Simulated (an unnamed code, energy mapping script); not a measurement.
# Spin model of EuO from collinear orders

Wanted: the magnetic order of EuO, its couplings and an estimate of its ordering temperature, by PBEsol+U+J (6.9 eV, J 0.9 eV).

Method: PBEsol with U = 6.9 eV, J = 0.9 eV on Eu f, ortho-atomic projectors; plane waves, U on orthogonalised atomic orbitals unless named otherwise, collinear spin, no spin–orbit coupling, in the unnamed code.

The experiments to compare with:

“Growth of EuO single crystals at reduced temperatures” (2016, arxiv:1611.07465) quotes from earlier work for EuO, rock salt (undoped EuO, earlier literature): ordering temperature (Curie temperature of pristine EuO) 69 K [literature value quoted for comparison].

### 1. Starting point

Symmetry: Fm-3m, No. 225, cubic system. The conventional cell has a = 5.144 Å, b = 5.144 Å, c = 5.144 Å, α = 90.00°, β = 90.00°, γ = 90.00°. Nearest to Eu lie 6 O at 2.57 Å. Nearest to O lie 6 Eu at 2.57 Å. Farther neighbours and most contacts between anions are not listed.

With U and J typed apart the correction also acts on the shape of the shell and on Hund's coupling, which the single parameter U − J averages out.

### 2. Run 1 (parallel; cell A, 4 atoms)

Each cell gets its own parallel run on the same mesh, so that most of the mesh error cancels in the differences.

input.yaml reads:

```yaml
crystal:
  lattice:
    - [0.0, -2.57195, -2.57195]
    - [-2.57195, 0.0, -2.57195]
    - [2.57195, 2.57195, -5.1439]
  atoms:
    - { symbol: Eu, position: [0.5, 0.5, 0.5], spin: 7.0 }
    - { symbol: Eu, position: [0.0, 0.0, 0.0], spin: 7.0 }
    - { symbol: O, position: [0.75, 0.75, 0.75] }
    - { symbol: O, position: [0.25, 0.25, 0.25] }
magnetization:
  spin_polarized: true
kpoints:
  mp_grid: { grid: [9, 9, 9] }
hamiltonian:
  xc: pbesol
  hubbard:
    sites:
      - { species: Eu, l: f, u: 6.9, j: 0.9 }
      - { site: 0, l: f, u: 6.9, j: 0.9, starting_ns: [{ spin: up, occupation_matrix: eu1_major }, { spin: down, occupation_matrix: eu1_minor }] }
      - { site: 1, l: f, u: 6.9, j: 0.9, starting_ns: [{ spin: up, occupation_matrix: eu1_major }, { spin: down, occupation_matrix: eu1_minor }] }
    projectors: ortho-atomic
    occupation_matrices:
      eu1_major:
        matrix:
          - [0.987, 0.0, 0.0, 0.0, 0.0, 0.0, 0.0]
          - [0.0, 0.991, 0.0, 0.0, 0.0, 0.003, 0.0]
          - [0.0, 0.0, 0.991, 0.0, 0.0, 0.0, -0.003]
          - [0.0, 0.0, 0.0, 0.993, 0.0, 0.0, 0.0]
          - [0.0, 0.0, 0.0, 0.0, 0.986, 0.0, 0.0]
          - [0.0, 0.003, 0.0, 0.0, 0.0, 0.989, 0.0]
          - [0.0, 0.0, -0.003, 0.0, 0.0, 0.0, 0.989]
      eu1_minor:
        matrix:
          - [0.005, 0.0, 0.0, 0.0, 0.0, 0.0, 0.0]
          - [0.0, 0.003, 0.0, 0.0, 0.0, -0.001, 0.0]
          - [0.0, 0.0, 0.003, 0.0, 0.0, 0.0, 0.001]
          - [0.0, 0.0, 0.0, 0.002, 0.0, 0.0, 0.0]
          - [0.0, 0.0, 0.0, 0.0, 0.001, 0.0, 0.0]
          - [0.0, -0.001, 0.0, 0.0, 0.0, 0.004, 0.0]
          - [0.0, 0.0, 0.001, 0.0, 0.0, 0.0, 0.004]
scf:
  occupations: { method: fermi_dirac, width: 0.05 }
output:
  eigenvalues: true
```

Started as:

```
> dft run input.yaml --threads 8 --pin off --max-ram 61440MiB --backend cuda --events-out ev --progress --plain --runs-dir out --max-vram 78GiB
```

Numbers of over 12 decimals in the logs are rounded to 6 here.

Log:

```text
Warning: crystal.symmetry: narrowed to the stabiliser of the occupation matrices — unitary ops 24 → 8; lowered by the specified shells (site 0, l: f), (site 1, l: f); largest admitted image defect 1.3e-15, smallest excluded 4.5e-4 — at a rounding scale rather than a splitting's, so precision (not physics) most likely lowered the group: (i) a fixed point transcribed at too few decimals — re-emit the block at full precision (to 7 decimals or more, rounded to nearest) from a symmetrised source (a converged report's `n_mat` / `n_mat_spinor`) (of a frozen-density pass: in the run whose state it reads); [rest of the remark cut]
Engine: dft, aarch64-unknown-linux-gnu
Pseudopotentials: kind: paw
Pseudopotential: Eu, paw, valence charge 17, recommended cutoff 420 eV (normal), Eu.paw
Pseudopotential: O, paw, valence charge 6, recommended cutoff 420 eV (normal), O.paw
Functional definition: PBEsol
  exchange = pbesol_x
  correlation = pbesol_c
[...]
Crystal: 4 atoms, lattice volume = 68.053 Å³
Basis set: ecut = 420 eV, 1297 PW (Γ)
Bands: 36, of which v1, the nominal top of the filled ones, is band 23 counted from 1 (22 counted from 0)
Symmetry: 8 space group operations
k-points: 205 of 729
Non-local potential: Eu, projectors of the file, l = 0: 3, l = 1: 2, l = 2: 2, l = 3: 3
Non-local potential: O, projectors of the file, l = 0: 2, l = 1: 2, l = 2: 1
PAW form: soft (Blöchl's): semilocal exchange-correlation on the pseudo side does not see the compensation charge
PAW frozen core: Eu, regenerated for the run's functional, and the local potential with it (the file was generated under x = pbe(κ = 0.804, μ = 0.219515), c = pbe(β = 0.066725))
PAW frozen core: O, regenerated for the run's functional, and the local potential with it (the file was generated under x = pbe(κ = 0.804, μ = 0.219515), c = pbe(β = 0.066725))
PAW one-centre angular grid: Eu, 590 points (default); XC on 64 Gauss nodes
PAW one-centre angular grid: O, 110 points (default); XC on 64 Gauss nodes
Initial density: superposition of atomic densities (chi_scale 0.1, normalization cell)
Starting moments: Σ|m| = 14 μB on 2 of 4 sites
Initial wavefunctions: pseudopotential atomic-orbital guess
[...]
Functional: x = pbesol(κ = 0.804, μ = 0.123457), c = pbesol(β = 0.046)
SCF iter   1: F=—  HF=-18453.974774 eV  |F-HF|=—  |Δ(HF+E_count)|=         —  Δρ=3.51e-1 (↑3.51e-1 ↓2.73e-1)  dr2=1.28e1  dr2_m=5.88e1  M=14.000 μB ∫|m|=14.433 μB  β_m=1.00  ethr=3.10e-3  ⟨swp⟩=5.1  Hψ=52431  notcnv=0
preconditioner: auto → Resta (q_TF=auto, 2.556 Å⁻¹)  ε∞=5.0  [insulator: Δε(μ)=1.896 eV  Ē_g=14.631 eV  σ=0.050 eV  W_gap=1.00  n_scr=22 (ndim 8)  ℏωp=29.2 eV  f_vac=0.000  D(μ)=0.00/eV (n_scr^D=0)  ε∞_Penn≈5.0]
spin=Collinear: Resta preconditioning applied to the charge; magnetization (m = ρ↑ − ρ↓) channel mixes plain (no charge-response kernel on spin).
SCF iter   2: F=—  HF=-18438.701339 eV  |F-HF|=—  |Δ(HF+E_count)|=    1.53e1  Δρ=6.22e-2 (↑6.22e-2 ↓3.17e-2)  dr2=2.47e0  dr2_m=1.00e0  M=14.000 μB ∫|m|=14.383 μB  β_m=1.00  ethr=3.10e-3  ⟨swp⟩=3.3  Hψ=41690  notcnv=0  defer=530
[...]
SCF iter   9: F=—  HF=-18455.763595 eV  |F-HF|=—  |Δ(HF+E_count)|=   1.43e-1  Δρ=4.50e-3 (↑4.50e-3 ↓3.58e-3)  dr2=6.31e-4  dr2_m=1.01e-2  M=14.000 μB ∫|m|=14.395 μB  β_m=0.30  ethr=9.01e-8  ⟨swp⟩=3.7  Hψ=43907  notcnv=0  defer=632
Mixer restart at iter 9: flushing history
spin-set hold released at iteration 9 (site moments contracting): the magnetisation degrees of freedom join the quasi-Newton model from the next iteration; the mixer history was flushed
SCF iter  10: F=—  HF=-18455.834177 eV  |F-HF|=—  |Δ(HF+E_count)|=   7.06e-2  Δρ=2.95e-3 (↑2.85e-3 ↓2.95e-3)  dr2=1.07e-5  dr2_m=5.24e-3  M=14.000 μB ∫|m|=14.397 μB  β_m=0.65  ethr=9.01e-8  ⟨swp⟩=3.2  Hψ=37003  notcnv=0  defer=622
SCF iter  11: F=—  HF=-18455.909027 eV  |F-HF|=—  |Δ(HF+E_count)|=   7.48e-2  Δρ=3.11e-3 (↑3.11e-3 ↓4.28e-4)  dr2=4.17e-3  dr2_m=1.85e-3  M=14.000 μB ∫|m|=14.402 μB  β_m=0.50  ethr=2.32e-8  ⟨swp⟩=4.9  Hψ=58030  notcnv=0  defer=642
SCF iter  12: F=—  HF=-18455.907091 eV  |F-HF|=—  |Δ(HF+E_count)|=   1.94e-3  Δρ=6.79e-4 (↑6.79e-4 ↓4.89e-4)  dr2=1.94e-5  dr2_m=2.12e-4  M=14.000 μB ∫|m|=14.404 μB  β_m=0.75  ethr=2.32e-8  ⟨swp⟩=3.6  Hψ=41397  notcnv=0  defer=749
SCF iter  13: F=—  HF=-18455.907199 eV  |F-HF|=—  |Δ(HF+E_count)|=   1.08e-4  Δρ=2.08e-4 (↑2.08e-4 ↓1.57e-4)  dr2=3.04e-5  dr2_m=1.30e-5  M=14.000 μB ∫|m|=14.406 μB  β_m=0.83  ethr=2.32e-8  ⟨swp⟩=2.1  Hψ=26169  notcnv=0  defer=748
SCF iter  14: F=—  HF=-18455.907201 eV  |F-HF|=—  |Δ(HF+E_count)|=   2.47e-6  Δρ=1.35e-4 (↑1.35e-4 ↓8.28e-5)  dr2=2.52e-5  dr2_m=7.01e-7  M=14.000 μB ∫|m|=14.407 μB  β_m=0.63  ethr=2.32e-8  ⟨swp⟩=2.4  Hψ=24529  notcnv=0  defer=746
SCF iter  15: F=—  HF=-18455.907195 eV  |F-HF|=—  |Δ(HF+E_count)|=   5.62e-6  Δρ=1.67e-5 (↑1.67e-5 ↓1.62e-5)  dr2=2.61e-8  dr2_m=1.62e-7  M=14.000 μB ∫|m|=14.407 μB  β_m=0.81  ethr=2.17e-10  ⟨swp⟩=10.9  Hψ=77234  notcnv=0
SCF iter  16: F=-18455.907195 eV  HF=-18455.907195 eV  |F-HF|=6.48e-10  |Δ(HF+E_count)|=   1.17e-7  Δρ=1.75e-6 (↑1.56e-6 ↓1.75e-6)  dr2=1.79e-9  dr2_m=1.18e-9  M=14.000 μB ∫|m|=14.408 μB  ethr=5.67e-11  ⟨swp⟩=5.1  Hψ=49847  notcnv=0
SCF 1 converged in 16 iterations: F = -18455.907195 eV  dr2 = 1.79e-9
  greatest PAW one-centre occupation: 1.000 electrons in one spin orbital (limit 2), on the Eu atom at site 1 (counted from 0), in its partial waves of l = 0
SCF converged after 16 iterations
Magnetization: 14.0000 μB (30.0000 up, 16.0000 down)
Absolute magnetization: 14.4076 μB (∫|ρ↑−ρ↓|, with the PAW one-centre terms)
Spin contamination: 0.0282 ħ² per cell (⟨S²⟩ above its minimum at these occupations)
Per-site moments (μB) at R_I (Å): [(6.755251, 1.060929), (6.755251, 1.060929), (-0.088491, 1.060929), (-0.088491, 1.060929)]
Free energy (F): -18455.907195 eV
Harris-Foulkes:  -18455.907195 eV  (|F-HF|=6.48e-10)
Internal energy: -18455.906421 eV  (E = F + TS)
E sigma→0 (E₀):  -18455.906808 eV
Entropy (-TS):   -0.000774 eV (-0.194 meV/atom)
Fermi energy:    12.731546 eV
--- Per-component energies (eV) ---
  E_band       = 102.952775
  E_kinetic    = 1052.446991
  E_local      = -3937.380085  (includes V_loc(G=0)·N_el)
  E_nonlocal   = 1060.807816
  E_hartree    = 1544.074884
  E_xc         = -498.917018
  E_vxc        = -593.614306  (∫ρ·V_xc dr)
  E_hubbard    = 0.549270  (on-site DFT+U / exact-exchange correction)
  E_vhub       = -40.572984  (the Hubbard potential's part of the band-sum identity)
  E_paw        = -12885.147481  (= ΣΔE_a)
  E_vpaw       = -526.887091  (= ΣTr[D̂ρ^β])
  E_aug_tail   = 0.004800  (compensation charges beyond the density's cutoff)
  E_ewald      = -4793.589835
  E_core_change = 1.244238  (= ΣΔE_core)
  E_smearing   = -0.000774  (= −TS)
  E_closure    = 0.000000  (closes the sum)
  Σ components = -18455.907195   (vs F -18455.907195, Δ=0.00e0)
--- DFT+U+J on-site energies (Liechtenstein; fll double counting; per corrected site; eV) ---
  site 0 (l=f): U=6.9000  J=0.9000  Tr N=6.9453  E_int=124.266525  E_dc=123.991890  E_U=0.274635
  site 1 (l=f): U=6.9000  J=0.9000  Tr N=6.9453  E_int=124.266525  E_dc=123.991890  E_U=0.274635
--- Specified on-site occupations, and those of the state reported ---
  electrons in the specified blocks: 13.8960 specified, 13.8905 found
  site 0 (l=f) ↓: largest change of an orbital's occupation 0.0009; electrons 0.0220 specified, 0.0189 found; spectral distance 0.0015
  site 1 (l=f) ↓: largest change of an orbital's occupation 0.0009; electrons 0.0220 specified, 0.0189 found; spectral distance 0.0015
  site 1 (l=f) ↑: largest change of an orbital's occupation 0.0009; electrons 6.9260 specified, 6.9264 found; spectral distance 0.0015
  site 0 (l=f) ↑: largest change of an orbital's occupation 0.0009; electrons 6.9260 specified, 6.9264 found; spectral distance 0.0015
--- Band table (eV; the first three rows and the last of 410) ---
  k-point 0 ↑: bands = [... 19 lower, 11.5956, 11.8561, 11.8561, 11.8770, 11.8776, 11.8776, 11.8806, 11.8868, ... 9 higher]
  k-point 1 ↑: bands = [... 19 lower, 11.6028, 11.8658, 11.8658, 11.8683, 11.8683, 11.8773, 11.8852, 11.8864, ... 9 higher]
  k-point 2 ↑: bands = [... 19 lower, 11.6234, 11.8343, 11.8343, 11.8781, 11.8856, 11.9030, 11.9060, 11.9060, ... 9 higher]
  k-point 204 ↓: bands = [... 19 lower, 17.9805, 19.5097, 19.7712, 20.3057, 20.7809, 21.6867, 21.7355, 21.8637, ... 9 higher]
Occupation matrices written to <dir>
```

It took 3.2 s on 1 × NVIDIA GB200 with 8 threads of Arm Neoverse V2, shared host; peak memory 1.3 GiB.

In the SCF lines HF is the Harris–Foulkes energy and dr2 the Hartree energy of the density residual, in eV; the loop may stop once dr2 is under the threshold and the program's other checks hold. Hψ counts applications of the Hamiltonian.

Spin moment in the sphere by atom:

```
atom  spin moment in the sphere (μB)
 Eu1                            6.76
 Eu2                            6.76
  O3                           -0.09
  O4                           -0.09
```

The run ends ferromagnetic.

### 3. Run 2 (compensated +−; cell A, 4 atoms)

This order reverses 6 of the 12 neighbours at 3.64 Å, 6 of the 6 neighbours at 5.14 Å and 12 of the 24 neighbours at 6.30 Å, counted for an average magnetic atom.

input.yaml: that of step 2 with these lines changed.

```diff
@@ -7,3 +7,3 @@
     - { symbol: Eu, position: [0.5, 0.5, 0.5], spin: 7.0 }
-    - { symbol: Eu, position: [0.0, 0.0, 0.0], spin: 7.0 }
+    - { symbol: Eu, position: [0.0, 0.0, 0.0], spin: -7.0 }
     - { symbol: O, position: [0.75, 0.75, 0.75] }
@@ -20,3 +20,3 @@
       - { site: 0, l: f, u: 6.9, j: 0.9, starting_ns: [{ spin: up, occupation_matrix: eu1_major }, { spin: down, occupation_matrix: eu1_minor }] }
-      - { site: 1, l: f, u: 6.9, j: 0.9, starting_ns: [{ spin: up, occupation_matrix: eu1_major }, { spin: down, occupation_matrix: eu1_minor }] }
+      - { site: 1, l: f, u: 6.9, j: 0.9, starting_ns: [{ spin: up, occupation_matrix: eu1_minor }, { spin: down, occupation_matrix: eu1_major }] }
     projectors: ortho-atomic
```

Log:

```text
[...]
Crystal: 4 atoms, lattice volume = 68.053 Å³
Basis set: ecut = 420 eV, 1297 PW (Γ)
Bands: 36, of which v1, the nominal top of the filled ones, is band 23 counted from 1 (22 counted from 0)
Symmetry: 4 space group operations
k-points: 205 of 729
[...]
Starting moments: Σ|m| = 14 μB on 2 of 4 sites
[...]
the translation (0.5, 0.5, 0.5) carries every atom to within crystal.symmetry.tolerance of an atom of its element with the starting moment reversed, but both spin channels are solved: the dense algebra is the device's
SCF iter   1: F=—  HF=-18454.271483 eV  |F-HF|=—  |Δ(HF+E_count)|=         —  Δρ=3.15e-1 (↑3.15e-1 ↓3.15e-1)  dr2=1.28e1  dr2_m=5.91e1  M=0.000 μB ∫|m|=14.207 μB  β_m=1.00  ethr=3.10e-3  ⟨swp⟩=4.9  Hψ=53653  notcnv=0  defer=16
[...]
SCF iter   2: F=—  HF=-18438.668088 eV  |F-HF|=—  |Δ(HF+E_count)|=    1.56e1  Δρ=4.95e-2 (↑4.95e-2 ↓4.92e-2)  dr2=2.52e0  dr2_m=9.93e-1  M=-0.000 μB ∫|m|=14.144 μB  β_m=1.00  ethr=3.10e-3  ⟨swp⟩=3.0  Hψ=41095  notcnv=0  defer=3020
[...]
SCF iter   9: F=—  HF=-18455.718200 eV  |F-HF|=—  |Δ(HF+E_count)|=   1.43e-1  Δρ=3.79e-3 (↑3.76e-3 ↓3.79e-3)  dr2=9.77e-5  dr2_m=8.86e-3  M=0.000 μB ∫|m|=14.054 μB  β_m=0.30  ethr=1.17e-7  ⟨swp⟩=3.2  Hψ=33226  notcnv=0  defer=2530
[...]
SCF iter  15: F=-18455.861546 eV  HF=-18455.861546 eV  |F-HF|=9.38e-9  |Δ(HF+E_count)|=   3.05e-6  Δρ=2.94e-6 (↑2.90e-6 ↓2.94e-6)  dr2=2.93e-9  dr2_m=3.31e-9  M=0.000 μB ∫|m|=14.056 μB  ethr=2.17e-10  ⟨swp⟩=14.5  Hψ=94048  notcnv=0
SCF 1 converged in 15 iterations: F = -18455.861546 eV  dr2 = 2.93e-9
[...]
SCF converged after 15 iterations
Magnetization: 0.0000 μB (23.0000 up, 23.0000 down)
Absolute magnetization: 14.0562 μB (∫|ρ↑−ρ↓|, with the PAW one-centre terms)
[...]
Per-site moments (μB) at R_I (Å): [(6.746192, 1.060929), (-6.746192, 1.060929), (-2.9447921259289953e-7, 1.060929), (-2.9447921264310164e-7, 1.060929)]
Free energy (F): -18455.861546 eV
[...]
Internal energy: -18455.861534 eV  (E = F + TS)
E sigma→0 (E₀):  -18455.861540 eV
Entropy (-TS):   -0.000012 eV (-0.003 meV/atom)
Fermi energy:    12.798580 eV
[...]
--- Specified on-site occupations, and those of the state reported ---
  electrons in the specified blocks: 13.8960 specified, 13.9109 found
[...]
--- Band table (eV; the first three rows and the last of 410) ---
  k-point 0 ↑: bands = [... 19 lower, 11.9507, 12.2768, 12.3369, 12.3369, 13.9879, 15.9907, 16.1106, 16.1106, ... 9 higher]
  k-point 1 ↑: bands = [... 19 lower, 11.9507, 12.2490, 12.3198, 12.3198, 14.1579, 15.9499, 16.1721, 16.1721, ... 9 higher]
  k-point 2 ↑: bands = [... 19 lower, 11.9507, 12.1966, 12.2780, 12.2780, 14.6097, 15.8533, 16.3484, 16.3484, ... 9 higher]
  k-point 204 ↓: bands = [... 19 lower, 11.8413, 11.8546, 11.9884, 12.0636, 14.8366, 15.8444, 17.2850, 17.6358, ... 9 higher]
Occupation matrices written to <dir>
```

Elapsed: 3 s, on 1 × NVIDIA GB200 with 8 threads; peak memory 1.3 GiB; 12 s of CPU time.

Spin moment in the sphere by atom:

```
atom  spin moment in the sphere (μB)
 Eu1                            6.75
 Eu2                           -6.75
  O3                            0.00
  O4                            0.00
```

The run ends antiferromagnetic, 22.63 meV a magnetic atom above the parallel order of its cell.

### 4. Parallel start in cell B (4 atoms)

A new cell needs its own zero of energy.

This run holds the same structure in another cell (c 6.300 → 5.144 Å, α 73.2 → 90.0°, β 73.2 → 90.0°, γ 60.0 → 90.0°).

input.yaml: that of step 3 with these lines changed.

```diff
@@ -3,9 +3,9 @@
     - [0.0, -2.57195, -2.57195]
-    - [-2.57195, 0.0, -2.57195]
-    - [2.57195, 2.57195, -5.1439]
+    - [0.0, 2.57195, -2.57195]
+    - [5.1439, 0.0, 0.0]
   atoms:
     - { symbol: Eu, position: [0.5, 0.5, 0.5], spin: 7.0 }
-    - { symbol: Eu, position: [0.0, 0.0, 0.0], spin: -7.0 }
-    - { symbol: O, position: [0.75, 0.75, 0.75] }
-    - { symbol: O, position: [0.25, 0.25, 0.25] }
+    - { symbol: Eu, position: [0.0, 0.0, 0.0], spin: 7.0 }
+    - { symbol: O, position: [0.5, 0.5, 0.0] }
+    - { symbol: O, position: [0.0, 0.0, 0.5] }
 magnetization:
@@ -13,3 +13,3 @@
 kpoints:
-  mp_grid: { grid: [9, 9, 9] }
+  mp_grid: { grid: [8, 8, 6] }
 hamiltonian:
@@ -20,3 +20,3 @@
       - { site: 0, l: f, u: 6.9, j: 0.9, starting_ns: [{ spin: up, occupation_matrix: eu1_major }, { spin: down, occupation_matrix: eu1_minor }] }
-      - { site: 1, l: f, u: 6.9, j: 0.9, starting_ns: [{ spin: up, occupation_matrix: eu1_minor }, { spin: down, occupation_matrix: eu1_major }] }
+      - { site: 1, l: f, u: 6.9, j: 0.9, starting_ns: [{ spin: up, occupation_matrix: eu1_major }, { spin: down, occupation_matrix: eu1_minor }] }
     projectors: ortho-atomic
```

Log:

```text
[...]
Crystal: 4 atoms, lattice volume = 68.053 Å³
Basis set: ecut = 420 eV, 1297 PW (Γ)
Bands: 36, of which v1, the nominal top of the filled ones, is band 23 counted from 1 (22 counted from 0)
Symmetry: 16 space group operations
k-points: 84 of 384
[...]
Starting moments: Σ|m| = 14 μB on 2 of 4 sites
[...]
k-point 1 ↑: bands = [... 19 lower, 11.7404, 11.7404, 11.7660, 11.8506, 11.8506, 11.8559, 12.3899, 12.3899, ... 9 higher]
  k-point 2 ↑: bands = [... 19 lower, 11.7327, 11.7327, 11.7914, 11.7951, 11.7951, 11.8057, 12.1162, 12.3898, ... 9 higher]
  k-point 83 ↓: bands = [... 19 lower, 16.4198, 19.3214, 19.3214, 21.8427, 21.8427, 22.0308, 22.0308, 22.0308, ... 9 higher]
Occupation matrices written to <dir>
[key lines of the parts left out:]
SCF converged after 16 iterations
Magnetization: 14.0000 μB (30.0000 up, 16.0000 down)
Free energy (F): -18455.906916 eV
Fermi energy:    12.701575 eV
```

Run time: 1.9 s. Hardware: 1 × NVIDIA GB200 with 8 threads; peak memory 1.1 GiB; 5.1 s of CPU time.

The run ends ferromagnetic. For each magnetic atom its energy differs from the parallel run of the first cell by 0.23 meV, an error that one common reference would have brought in.

### 5. Run 4 (compensated +−; cell B, 4 atoms)

This order reverses 8 of the 12 neighbours at 3.64 Å, 0 of the 6 neighbours at 5.14 Å and 16 of the 24 neighbours at 6.30 Å, counted for an average magnetic atom.

input.yaml: that of step 4 with these lines changed.

```diff
@@ -7,3 +7,3 @@
     - { symbol: Eu, position: [0.5, 0.5, 0.5], spin: 7.0 }
-    - { symbol: Eu, position: [0.0, 0.0, 0.0], spin: 7.0 }
+    - { symbol: Eu, position: [0.0, 0.0, 0.0], spin: -7.0 }
     - { symbol: O, position: [0.5, 0.5, 0.0] }
@@ -20,3 +20,3 @@
       - { site: 0, l: f, u: 6.9, j: 0.9, starting_ns: [{ spin: up, occupation_matrix: eu1_major }, { spin: down, occupation_matrix: eu1_minor }] }
-      - { site: 1, l: f, u: 6.9, j: 0.9, starting_ns: [{ spin: up, occupation_matrix: eu1_major }, { spin: down, occupation_matrix: eu1_minor }] }
+      - { site: 1, l: f, u: 6.9, j: 0.9, starting_ns: [{ spin: up, occupation_matrix: eu1_minor }, { spin: down, occupation_matrix: eu1_major }] }
     projectors: ortho-atomic
```

Log:

```text
[...]
Crystal: 4 atoms, lattice volume = 68.053 Å³
Basis set: ecut = 420 eV, 1297 PW (Γ)
Bands: 36, of which v1, the nominal top of the filled ones, is band 23 counted from 1 (22 counted from 0)
Symmetry: 8 space group operations
k-points: 84 of 384
[...]
Starting moments: Σ|m| = 14 μB on 2 of 4 sites
[...]
k-point 1 ↑: bands = [... 19 lower, 11.9220, 12.1446, 12.4884, 12.4884, 13.2215, 14.4053, 15.9245, 16.4603, ... 9 higher]
  k-point 2 ↑: bands = [... 19 lower, 11.8509, 12.0151, 12.4676, 12.4676, 13.5868, 15.1817, 15.2635, 16.9638, ... 9 higher]
  k-point 83 ↓: bands = [... 19 lower, 11.8532, 11.9061, 11.9250, 12.0024, 15.7102, 15.7102, 16.5355, 16.5355, ... 9 higher]
Occupation matrices written to <dir>
[key lines of the parts left out:]
SCF converged after 15 iterations
Magnetization: -0.0000 μB (23.0000 up, 23.0000 down)
Free energy (F): -18455.858876 eV
Fermi energy:    12.828636 eV
```

Wall time 1.8 s (1 × NVIDIA GB200 with 8 threads); peak memory 1.1 GiB; 5 s of CPU time.

The run ends antiferromagnetic, 23.75 meV a magnetic atom above the parallel order of its cell.

(Part 1 of 3 ends here.)

[Logs and program files are shortened in this print: banners, set-up blocks, solver, clock and traceback lines can be left out without a mark of their own.]

[Logs are printed without paths, hosts, clocks, repeated set-up lines and the standing remarks that a program may print on its own settings, such as how far it seeks lower states.]

[Hosts, paths, dates, database ids (printed as entryN), source tags and the programs' standing remarks are cut or masked in the printed files.]

[Where a cell is said to come from a database of computed structures, the database is the Materials Project.]
